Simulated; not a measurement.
## B_i (4-fold void) (+1) in a 54-atom cell of BP (F-43m)

Wanted: the geometry of B_i (4-fold void) at charge +1 in BP (F-43m), and the states that it brings. We take a cell of 54 host atoms with 1 B put in.

Program: an electronic-structure code. Level of theory: plane-wave PAW DFT, r2SCAN and HSE06; relaxation and single points of a defect supercell at fixed charge in a uniform background. Results are calculated unless marked as measured.

### Step 1. Starting point

The cell holds 55 atoms: 28 B and 27 P. Cell: a = 9.623 Å, b = 9.623 Å, c = 9.623 Å, α = 60.0°, β = 60.0°, γ = 60.0°. It derives from BP (space group F-43m). Nearest the centre at fractional (0.750, 0.083, 0.750): B55 at 0.00 Å, B41 at 1.96 Å, B5 at 1.96 Å, B37 at 1.96 Å, B47 at 1.96 Å, P52 at 2.27 Å, P36 at 2.27 Å, P54 at 2.27 Å. The cell carries charge +1.

Structure file:

```xyz
55
Lattice="0.0000 6.8046 6.8046 6.8046 0.0000 6.8046 6.8046 6.8046 0.0000" Properties=species:S:1:pos:R:3 pbc="T T T"
B     0.0000    0.0000    0.0000
P     3.4023    3.4023    3.4023
B     2.2682    2.2682    0.0000
P     5.6705    5.6705    3.4023
B     4.5364    4.5364    0.0000
P     7.9386    7.9386    3.4023
B     2.2682    0.0000    2.2682
P     5.6705    3.4023    5.6705
B     4.5364    2.2682    2.2682
P     7.9386    5.6705    5.6705
B     6.8046    4.5364    2.2682
P    10.2068    7.9386    5.6705
B     4.5364    0.0000    4.5364
P     7.9386    3.4023    7.9386
B     6.8046    2.2682    4.5364
P    10.2068    5.6705    7.9386
B     9.0727    4.5364    4.5364
P    12.4750    7.9386    7.9386
B     0.0000    2.2682    2.2682
P     3.4023    5.6705    5.6705
B     2.2682    4.5364    2.2682
P     5.6705    7.9386    5.6705
B     4.5364    6.8046    2.2682
P     7.9386   10.2068    5.6705
B     2.2682    2.2682    4.5364
P     5.6705    5.6705    7.9386
B     4.5364    4.5364    4.5364
P     7.9386    7.9386    7.9386
B     6.8046    6.8046    4.5364
P    10.2068   10.2068    7.9386
B     4.5364    2.2682    6.8046
P     7.9386    5.6705   10.2068
B     6.8046    4.5364    6.8046
P    10.2068    7.9386   10.2068
B     9.0727    6.8046    6.8046
P    12.4750   10.2068   10.2068
B     0.0000    4.5364    4.5364
P     3.4023    7.9386    7.9386
B     2.2682    6.8046    4.5364
P     5.6705   10.2068    7.9386
B     4.5364    9.0727    4.5364
P     7.9386   12.4750    7.9386
B     2.2682    4.5364    6.8046
P     5.6705    7.9386   10.2068
B     4.5364    6.8046    6.8046
P     7.9386   10.2068   10.2068
B     6.8046    9.0727    6.8046
P    10.2068   12.4750   10.2068
B     4.5364    4.5364    9.0727
P     7.9386    7.9386   12.4750
B     6.8046    6.8046    9.0727
P    10.2068   10.2068   12.4750
B     9.0727    9.0727    9.0727
P    12.4750   12.4750   12.4750
B     5.6705   10.2068    5.6705
```

The host's dielectric constants go in as inputs: 9.31 for the electrons alone, 9.42 with the ions, computed on the host (DFPT, PBEsol, on the r2SCAN cell), and a cell off the functional's own equilibrium shifts the ionic part.

The cell's shortest repeat is 9.6 Å.

### Step 2. Relaxation, r2SCAN

Random displacements of about 0.05 Å break the site symmetry at the start, so that the relaxation can reach a distorted minimum if there is one. Forces are taken on a 2×2×2 shifted mesh. The cell holds 1 electron fewer than the neutral one, with a uniform background that keeps it neutral on the whole.

The input, qp1.relax/input.yaml:

```yaml
crystal:
  lattice:
    - [0.0, 2.26818541, 2.26818541]
    - [2.26818541, 0.0, 2.26818541]
    - [2.26818541, 2.26818541, 0.0]
  atoms:
    - { symbol: B, position: [0.0, 0.0, 0.0] }
    - { symbol: P, position: [0.75, 0.75, 0.75] }
  supercell: [3, 3, 3]
  defects: [{ interstitial: { symbol: B, position: [0.75, 0.083333, 0.75] } }]
total_charge: 1
basis:
  ecutwfc: 500
  xc_grid: 2
hamiltonian:
  xc: r2scan
  pseudopotentials: { kind: paw, paw: { folder: soft_1 } }
kpoints:
  mp_grid: { grid: [2, 2, 2], shift: [0.5, 0.5, 0.5] }
scf:
  occupations: { method: fixed }
  max_iter: 100
output:
  forces: true
  charged_corrections:
    epsilon: 9.31
    static_epsilon: 9.42
    defect_position: [0.75, 0.083333, 0.75]
relax:
  f_tol: 0.02
  max_steps: 60
  random_displacement: { amplitude: 0.05, seed: 4973 }
checkpoint:
  write: "../qp1.relax.run"
  compress: false
  write_wavefunctions: true
  write_every: 100000
```

Command:

```bash
$ dft run input.yaml --threads 8 --pin off --max-ram 18841MiB --backend cpu --events-out ev --progress --plain --runs-dir out
```

Numbers of over 12 decimals in the logs are rounded to 6 here.

The log of the run:

```text
[... repeated set-up lines and file paths are left out, and long positions are rounded to six places ...]
Engine: dft, aarch64-unknown-linux-gnu
Pseudopotentials: kind: paw
Pseudopotential: B, paw, valence charge 3, recommended cutoff 500 eV (meta_gga), soft_1/B.paw
Pseudopotential: P, paw, valence charge 5, recommended cutoff 500 eV (meta_gga), soft_1/P.paw
Functional definition: r2SCAN
  parameter k0 = 0.174
  parameter k1 = 0.065
  parameter a1 = 4.9479
  exchange = r2scan_x(k0 = k0, k1 = k1, a1 = a1)
  correlation = r2scan_c
Crystal: 55 atoms, lattice volume = 630.129 Å³
Basis set: ecut = 500 eV, 16049 PW (Γ), exchange–correlation on 144×144×144 points (8 copies of the dense FFT grid, shifted against one another)
Bands: 164, of which v1, the nominal top of the filled ones, is band 109 counted from 1 (108 counted from 0)
Symmetry: 1 space group operations
k-points: 4 of 8 (time reversal used)
Non-local potential: B, projectors of the file, l = 0: 2, l = 1: 2, l = 2: 1
Non-local potential: P, projectors of the file, l = 0: 2, l = 1: 2, l = 2: 1
PAW form: soft (Blöchl's): semilocal exchange-correlation on the pseudo side does not see the compensation charge
PAW frozen core: B, regenerated for the run's functional (the file was generated under x = pbe(κ = 0.804, μ = 0.219515), c = pbe(β = 0.066725))
PAW frozen core: P, regenerated for the run's functional (the file was generated under x = pbe(κ = 0.804, μ = 0.219515), c = pbe(β = 0.066725))
PAW one-centre angular grid: B, 302 points (default); XC on 223 of its mesh's 2233 points in the sphere
PAW one-centre angular grid: P, 302 points (default); XC on 160 Gauss nodes
Initial density: superposition of atomic densities (chi_scale 0.1, normalization cell, long waves kept (reshape's long-wave potential 0.02 eV rms))
Initial wavefunctions: pseudopotential atomic-orbital guess
Functional: x = r2scan, c = r2scan; τ floored in thin density (d = 2e-4 eV/Å³)
SCF iter   1: F=—  HF=-24919.546770 eV  |F-HF|=—  |Δ(HF+E_count)|=         —  Δρ=8.60e-2  dr2=5.10e1  dr2_τ=5.76e0  ethr=3.10e-3  ⟨swp⟩=6.0  Hψ=2322  notcnv=0  defer=208
preconditioner: auto → Resta (q_TF=auto, 2.286 Å⁻¹)  ε∞=4.5  [insulator: Δε(μ)=0.990 eV  Ē_g=11.677 eV  n_scr=136 (ndim 8)  ℏωp=21.8 eV  f_vac=0.000  ε∞_Penn≈4.5]
SCF iter   2: F=—  HF=-24909.837833 eV  |F-HF|=—  |Δ(HF+E_count)|=    9.71e0  Δρ=4.28e-2  dr2=1.12e1  dr2_τ=2.40e-1  ethr=3.10e-3  ⟨swp⟩=3.0  Hψ=1149  notcnv=0  defer=211
SCF iter   3: F=—  HF=-24908.751286 eV  |F-HF|=—  |Δ(HF+E_count)|=    1.09e0  Δρ=8.54e-3  dr2=5.04e-1  dr2_τ=1.69e-2  ethr=3.10e-3  ⟨swp⟩=2.0  Hψ=781  notcnv=0  defer=204
SCF iter   4: F=—  HF=-24908.778388 eV  |F-HF|=—  |Δ(HF+E_count)|=   2.71e-2  Δρ=1.57e-3  dr2=1.25e-2  dr2_τ=7.97e-4  ethr=2.31e-4  ⟨swp⟩=2.2  Hψ=852  notcnv=0  defer=212
SCF iter   5: F=—  HF=-24908.782687 eV  |F-HF|=—  |Δ(HF+E_count)|=   4.30e-3  Δρ=3.52e-4  dr2=1.77e-3  dr2_τ=7.07e-5  ethr=5.74e-6  ⟨swp⟩=3.8  Hψ=890  notcnv=0  defer=212
SCF iter   6: F=—  HF=-24908.782398 eV  |F-HF|=—  |Δ(HF+E_count)|=   2.89e-4  Δρ=6.83e-5  dr2=4.24e-5  dr2_τ=1.29e-6  ethr=8.12e-7  ⟨swp⟩=3.0  Hψ=830  notcnv=0  defer=212
SCF iter   7: F=-24908.782398 eV  HF=-24908.782398 eV  |F-HF|=3.64e-7  |Δ(HF+E_count)|=   3.56e-7  Δρ=1.36e-5  dr2=1.12e-6  dr2_τ=6.43e-8  ethr=4.59e-9  ⟨swp⟩=6.0  Hψ=2184  notcnv=0
SCF 1 converged in 7 iterations: F = -24908.782398 eV  dr2 = 1.12e-6
  greatest PAW one-centre occupation: 0.769 electrons in one spin orbital (limit 2), on the P atom at site 39 (counted from 0), in its partial waves of l = 0
relax step   1: F+E_penalty+E_count = -24908.78239797 eV  Δ(F+E_penalty+E_count) = +0.000e0 eV  max|allowed force component| = 2.902e0 eV/Å  Δτ_max = 0.0000 Å  (7 SCF iters, dr2 threshold 1.00e-5 eV, accepted)
[... the SCF cycles and remarks between the steps are left out from here to the last step ...]
relax step   2: F+E_penalty+E_count = -24910.25664919 eV  Δ(F+E_penalty+E_count) = -1.474e0 eV  max|allowed force component| = 1.223e0 eV/Å  Δτ_max = 0.0724 Å  (5 SCF iters, dr2 threshold 1.00e-4 eV, accepted)
relax step   3: F+E_penalty+E_count = -24910.61906668 eV  Δ(F+E_penalty+E_count) = -3.624e-1 eV  max|allowed force component| = 7.304e-2 eV/Å  Δτ_max = 0.0569 Å  (4 SCF iters, dr2 threshold 9.34e-5 eV, accepted)
relax step   4: F+E_penalty+E_count = -24910.62021957 eV  Δ(F+E_penalty+E_count) = -1.153e-3 eV  max|allowed force component| = 3.467e-2 eV/Å  Δτ_max = 0.0125 Å  (5 SCF iters, accepted)
relax step   5: F+E_penalty+E_count = -24910.62035106 eV  Δ(F+E_penalty+E_count) = -1.315e-4 eV  max|allowed force component| = 2.560e-2 eV/Å  Δτ_max = 0.0076 Å  (5 SCF iters, accepted)
SCF iter   1: F=—  HF=-24910.620632 eV  |F-HF|=—  |Δ(HF+E_count)|=         —  Δρ=1.28e-4  dr2=1.62e-4  dr2_τ=4.90e-5  ethr=7.91e-7  ⟨swp⟩=5.0  Hψ=1309  notcnv=0  defer=211
SCF iter   2: F=—  HF=-24910.620628 eV  |F-HF|=—  |Δ(HF+E_count)|=   3.39e-6  Δρ=6.95e-5  dr2=2.71e-5  dr2_τ=3.40e-7  ethr=7.41e-8  ⟨swp⟩=3.0  Hψ=1034  notcnv=0  defer=211
SCF iter   3: F=—  HF=-24910.620414 eV  |F-HF|=—  |Δ(HF+E_count)|=   2.14e-4  Δρ=1.56e-5  dr2=1.09e-6  dr2_τ=4.45e-8  ethr=1.24e-8  ⟨swp⟩=2.0  Hψ=805  notcnv=0  defer=210
SCF iter   4: F=-24910.620415 eV  HF=-24910.620415 eV  |F-HF|=6.39e-9  |Δ(HF+E_count)|=   1.32e-7  Δρ=2.79e-6  dr2=4.77e-8  dr2_τ=1.45e-9  ethr=4.59e-11  ⟨swp⟩=6.0  Hψ=2191  notcnv=0
SCF 6 converged in 4 iterations: F = -24910.620415 eV  dr2 = 4.77e-8
relax step   6: F+E_penalty+E_count = -24910.62041453 eV  Δ(F+E_penalty+E_count) = -6.347e-5 eV  max|allowed force component| = 1.848e-2 eV/Å  Δτ_max = 0.0037 Å  (4 SCF iters, accepted)
NSCF: frozen V_eff on 4 k-points
the band table was solved once a step of the walk had ended and its energy, with any forces and stress, was formed, with the checks that follow a solve (4003 applications of the Hamiltonian). They found nothing against the state; [...]
iter 1 solved again at ethr=2.19e-11 eV; its pass at ethr=3.10e-3 eV (dr2=4.77e-8 eV) is discarded
SCF iter   1: F=—  HF=-24910.620415 eV  |F-HF|=—  |Δ(HF+E_count)|=         —  Δρ=2.79e-6  dr2=4.77e-8  dr2_τ=1.45e-9  ethr=2.19e-11  ⟨swp⟩=1.0  Hψ=1828  notcnv=0
SCF iter   2: F=-24910.620415 eV  HF=-24910.620415 eV  |F-HF|=5.39e-9  |Δ(HF+E_count)|=   8.59e-9  Δρ=1.74e-6  dr2=1.71e-8  dr2_τ=1.96e-10  ethr=2.19e-11  ⟨swp⟩=4.0  Hψ=1437  notcnv=0
SCF 7 converged in 2 iterations: F = -24910.620415 eV  dr2 = 1.71e-8
NSCF: frozen V_eff on 4 k-points
the band table was solved once a step of the walk had ended and its energy, with any forces and stress, was formed, with the checks that follow a solve (2457 applications of the Hamiltonian). They found nothing against the state; [...]
SCF converged after 2 iterations
Free energy (F): -24910.620415 eV
Harris-Foulkes:  -24910.620415 eV  (|F-HF|=5.39e-9)
Internal energy: -24910.620415 eV  (E = F + TS)
E sigma→0 (E₀):  -24910.620415 eV
Fermi energy:    9.958612 eV
--- Per-component energies (eV) ---
  E_band       = 540.661483
  E_kinetic    = 3294.050414
  E_local      = -1638.186057  (includes V_loc(G=0)·N_el)
  E_nonlocal   = 1057.709659
  E_hartree    = 471.434963
  E_xc         = -2763.810039
  E_vxc        = -2973.076463  (∫ρ·V_xc dr)
  E_paw        = -17510.563458  (= ΣΔE_a)
  E_vpaw       = -277.943114  (= ΣTr[D̂ρ^β])
  E_aug_tail   = 0.000008  (compensation charges beyond the density's cutoff)
  E_vtau       = 135.237153  (kinetic-family band-sum trace: ∫τ·v_τ [+ j·A + Jᵃ·Aᵃ] dr)
  E_ewald      = -7818.286781
  E_core_change = -2.969123  (= ΣΔE_core)
  E_smearing   = -0.000000  (= −TS)
  E_closure    = -0.000000  (closes the sum)
  E_deformation_potential = 16.462148  (in the stress; not in F)
  Σ components = -24910.620415   (vs F -24910.620415, Δ=0.00e0)
--- Forces (eV/Å), atoms counted from 1 ---
  atom   1  B      0.00120453    -0.00097159    -0.00290345
  atom   2  P      0.00162242     0.00042212     0.00692318
  [... 2 atoms left out ...]
  atom   5  B      0.00336830    -0.00620156    -0.00890869
  [... 16 atoms left out ...]
  atom  22  P     -0.00229300     0.00193322     0.01146422
  [... 1 atom left out ...]
  atom  24  P      0.00124742     0.00847283     0.01842589
  [... 11 atoms left out ...]
  atom  36  P     -0.00673754     0.00593094     0.00539409
  atom  37  B     -0.00181025    -0.00505655    -0.00661946
  [... 3 atoms left out ...]
  atom  41  B      0.00069021    -0.00409954    -0.00809061
  [... 5 atoms left out ...]
  atom  47  B     -0.00500188     0.00055306    -0.01338640
  [... 4 atoms left out ...]
  atom  52  P     -0.00011127     0.00386679     0.00158319
  [... 1 atom left out ...]
  atom  54  P      0.00196586     0.00334105     0.00807959
  atom  55  B      0.00332475    -0.00623880    -0.00252439
  max |Σ_I F_I| component: 2.65e-3 eV/Å
--- Charged-cell corrections in eV (Makov–Payne, q = +1.000 e, ε = 9.420) ---
  F (periodic)     = -24910.620415  (uncorrected; the corrections below are reported, never added to it)
  E_corr1          = +0.257494  (monopole, q²α_M/2εL)
  F Makov-Payne    = -24910.362920  (F + E_corr1; no measured alignment; for a localised charge, not one spread in a band: unchecked)
  no potential alignment in this run, which stands beside a crystal: run the host's input off dft write-host-input, and read the two finished runs by dft place-levels (neither reads a slab, a wire or a sheet, whose cell leaves a vacuum)
--- Band table (eV) ---
  k-point 0: bands = ["-7.0935", "-6.0670", "-5.4644", "-5.2078", [... 156 left out ...] "15.7832", "15.7838", "16.5667", "16.6457"]
  k-point 1: bands = ["-6.8890", "-6.2509", "-5.8890", "-5.5302", [... 156 left out ...] "15.7332", "15.7846", "15.9063", "15.9362"]
  [... further k-points left out ...]
--- Relaxed structure (6 steps of the walk, 6 accepted, 0 SCFs on fresh bases) ---
  F+E_penalty+E_count = -24910.62041453 eV   max|allowed force component| = 1.848e-2 eV/Å
  atoms:
    - { symbol: B, position: [0.001802, 0.000894, 0.000425] }
    - { symbol: P, position: [0.250949, 0.250148, 0.249607] }
    [... 2 atoms left out ...]
    - { symbol: B, position: [-0.004114, 0.002020, 0.667599] }
    [... 16 atoms left out ...]
    - { symbol: P, position: [0.578863, 0.255386, 0.577608] }
    [... 1 atom left out ...]
    - { symbol: P, position: [0.578610, 0.255378, 0.921011] }
    [... 11 atoms left out ...]
    - { symbol: P, position: [0.578856, 0.911997, 0.921012] }
    - { symbol: B, position: [0.669036, 0.002111, -0.005705] }
    [... 3 atoms left out ...]
    - { symbol: B, position: [0.669401, 0.002455, 0.668028] }
    [... 5 atoms left out ...]
    - { symbol: B, position: [0.669030, 0.328766, 0.667665] }
    [... 4 atoms left out ...]
    - { symbol: P, position: [0.922387, 0.911910, 0.577498] }
    [... 1 atom left out ...]
    - { symbol: P, position: [0.922369, 0.911665, 0.921067] }
    - { symbol: B, position: [0.751567, 0.083648, 0.749351] }
```

The job ended after 69 s (8 threads of Arm Neoverse V2, shared host; peak memory 3.1 GiB; 8.9 min of CPU time).

Step by step:

```
step  energy less that of the first step (eV)  largest force component (eV/Å)
   1                                   0.0000                          2.9022
   2                                  -1.4743                          1.2225
   3                                  -1.8367                          0.0730
   4                                  -1.8378                          0.0347
   5                                  -1.8380                          0.0256
   6                                  -1.8380                          0.0185
```

The atoms that moved most (Å, from the sites as typed, ahead of the random displacement, the mean shift of all atoms taken out):

```csv
atom,dx,dy,dz,length
P52,-0.070,-0.001,-0.001,0.070
P36,0.000,-0.001,-0.070,0.070
P22,0.000,-0.069,-0.001,0.069
P54,-0.002,0.069,-0.003,0.069
P40,-0.002,-0.003,0.069,0.069
P24,0.068,-0.003,-0.003,0.068
B41,0.028,0.028,0.028,0.048
B37,-0.022,-0.023,0.023,0.040
```

The largest force component ends at 0.0185 eV/Å, within the tolerance of 0.02 eV/Å. The energy fell by 1.84 eV, counted from the randomly displaced start.

Neighbours of B55 at the end:

```csv
atom,distance (Å)
B5,1.920
B41,1.923
B37,1.925
B47,1.926
P54,2.331
P40,2.331
P24,2.337
P52,2.338
P36,2.343
P22,2.344
```

(Continued in part 2 of 2.)

[Logs are printed without paths, hosts, clocks, repeated set-up lines and the standing remarks that a program may print on its own settings, such as how far it seeks lower states.]

[Hosts, paths, dates, database ids (printed as entryN), source tags and the programs' standing remarks are cut or masked in the printed files.]

[A defect's name tells the site on which it was built; relaxed atoms can leave that site.]

[For some hosts the program warned that the k-mesh of the response run may be too coarse for force constants and the static dielectric constant; such warnings are not shown here.]
